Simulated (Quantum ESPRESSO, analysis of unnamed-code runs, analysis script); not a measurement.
Records of electronic-structure calculations.

O_i in Al2O3 (R-3c): levels at two cutoffs (Quantum ESPRESSO). The cell holds 81 atoms: 32 Al and 49 O. Cell: a = 10.292 Å, b = 10.292 Å, c = 10.292 Å, α = 55.4°, β = 55.4°, γ = 55.4°. It derives from Al2O3 (space group R-3c). Nearest the centre at fractional (0.275, 0.255, 0.230): O81 at 1.14 Å, Al1 at 1.88 Å, O6 at 1.91 Å, O10 at 1.93 Å, Al4 at 2.13 Å, O9 at 2.14 Å, O5 at 2.16 Å, O7 at 2.22 Å. The cell carries charge +1. The calculation used Quantum ESPRESSO plane-wave DFT, PBEsol, GBRV 1.5 PBEsol potentials; relaxation of all atoms of a defect supercell at fixed charge in a uniform background (and 2 further levels or steps) in Quantum ESPRESSO 7.5 and analysis script, with k points one point (1/4, 1/4, 1/4), cutoff 544.228 eV, 199 bands, potential files O: o_pbesol_v1.2.uspp.F.UPF, Al: al_pbesol_v1.uspp.F.UPF, valence O: 6.0, Al: 3.0 e, potential kinds O: us, Al: us, pp set GBRV 1.5 PBEsol, ecut scale 0.9, twin task dl-ac0fdc8b6aa9f2d1, cell from relaxed with Quantum ESPRESSO at this level in an earlier run in one of its runs. The difference in the gap is 0.047 eV and the largest difference in a level is 0.018 eV. The largest difference in a formation energy is 0.037 eV. It took 9 runs, 2.2 h in all on 4 MPI ranks of Arm Neoverse V1, shared host (the runs of this entry). The corrected levels differ by at most 0.018 eV, at (−1/−2), the gaps by 0.047 eV and the formation energies by 0.037 eV. The cutoff of 27 Ry gives (+1/0) at 0.37 and (0/−2) at 3.09 eV above the valence top, in a gap of 5.94 eV (charges −2 to +1 were run). The cell carries charge +1 in a uniform background. The program's warnings: the system is metallic, specify occupations. What this leaves open: one k-point off the zone centre stands for the whole zone; PBEsol makes the gap too small and tends to spread out bound carriers.

[Hosts, paths, dates, database ids (printed as entryN), source tags and the programs' standing remarks are cut or masked in the printed files.]
